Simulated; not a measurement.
# Calculated records

```
! title: Ag (fcc) as a reference phase
! method: plane-wave PAW DFT, r2SCAN; relaxation of a reference phase for chemical potentials; PAW set soft_1
! program: unnamed code
! settings: cutoff 500 eV, 16×16×16 k-mesh, smearing width 0.05 eV, PAW set soft 1
! cost: 1 run, 10 s in all on 2 threads of Arm Neoverse V2, shared host (the runs of this entry)
! volume per atom, start and end: 17.06 and 17.30 Å³
! cell vectors at the end, lengths: 2.903, 2.903, 2.903 Å
CELL_PARAMETERS angstrom
0.00000 2.05265 2.05265
2.05265 0.00000 2.05265
2.05265 2.05265 0.00000
ATOMIC_POSITIONS crystal
Ag 0.00000 0.00000 0.00000
```

[Logs are printed without paths, hosts, clocks, repeated set-up lines and the standing remarks that a program may print on its own settings, such as how far it seeks lower states.]

[Hosts, paths, dates, database ids (printed as entryN), source tags and the programs' standing remarks are cut or masked in the printed files.]
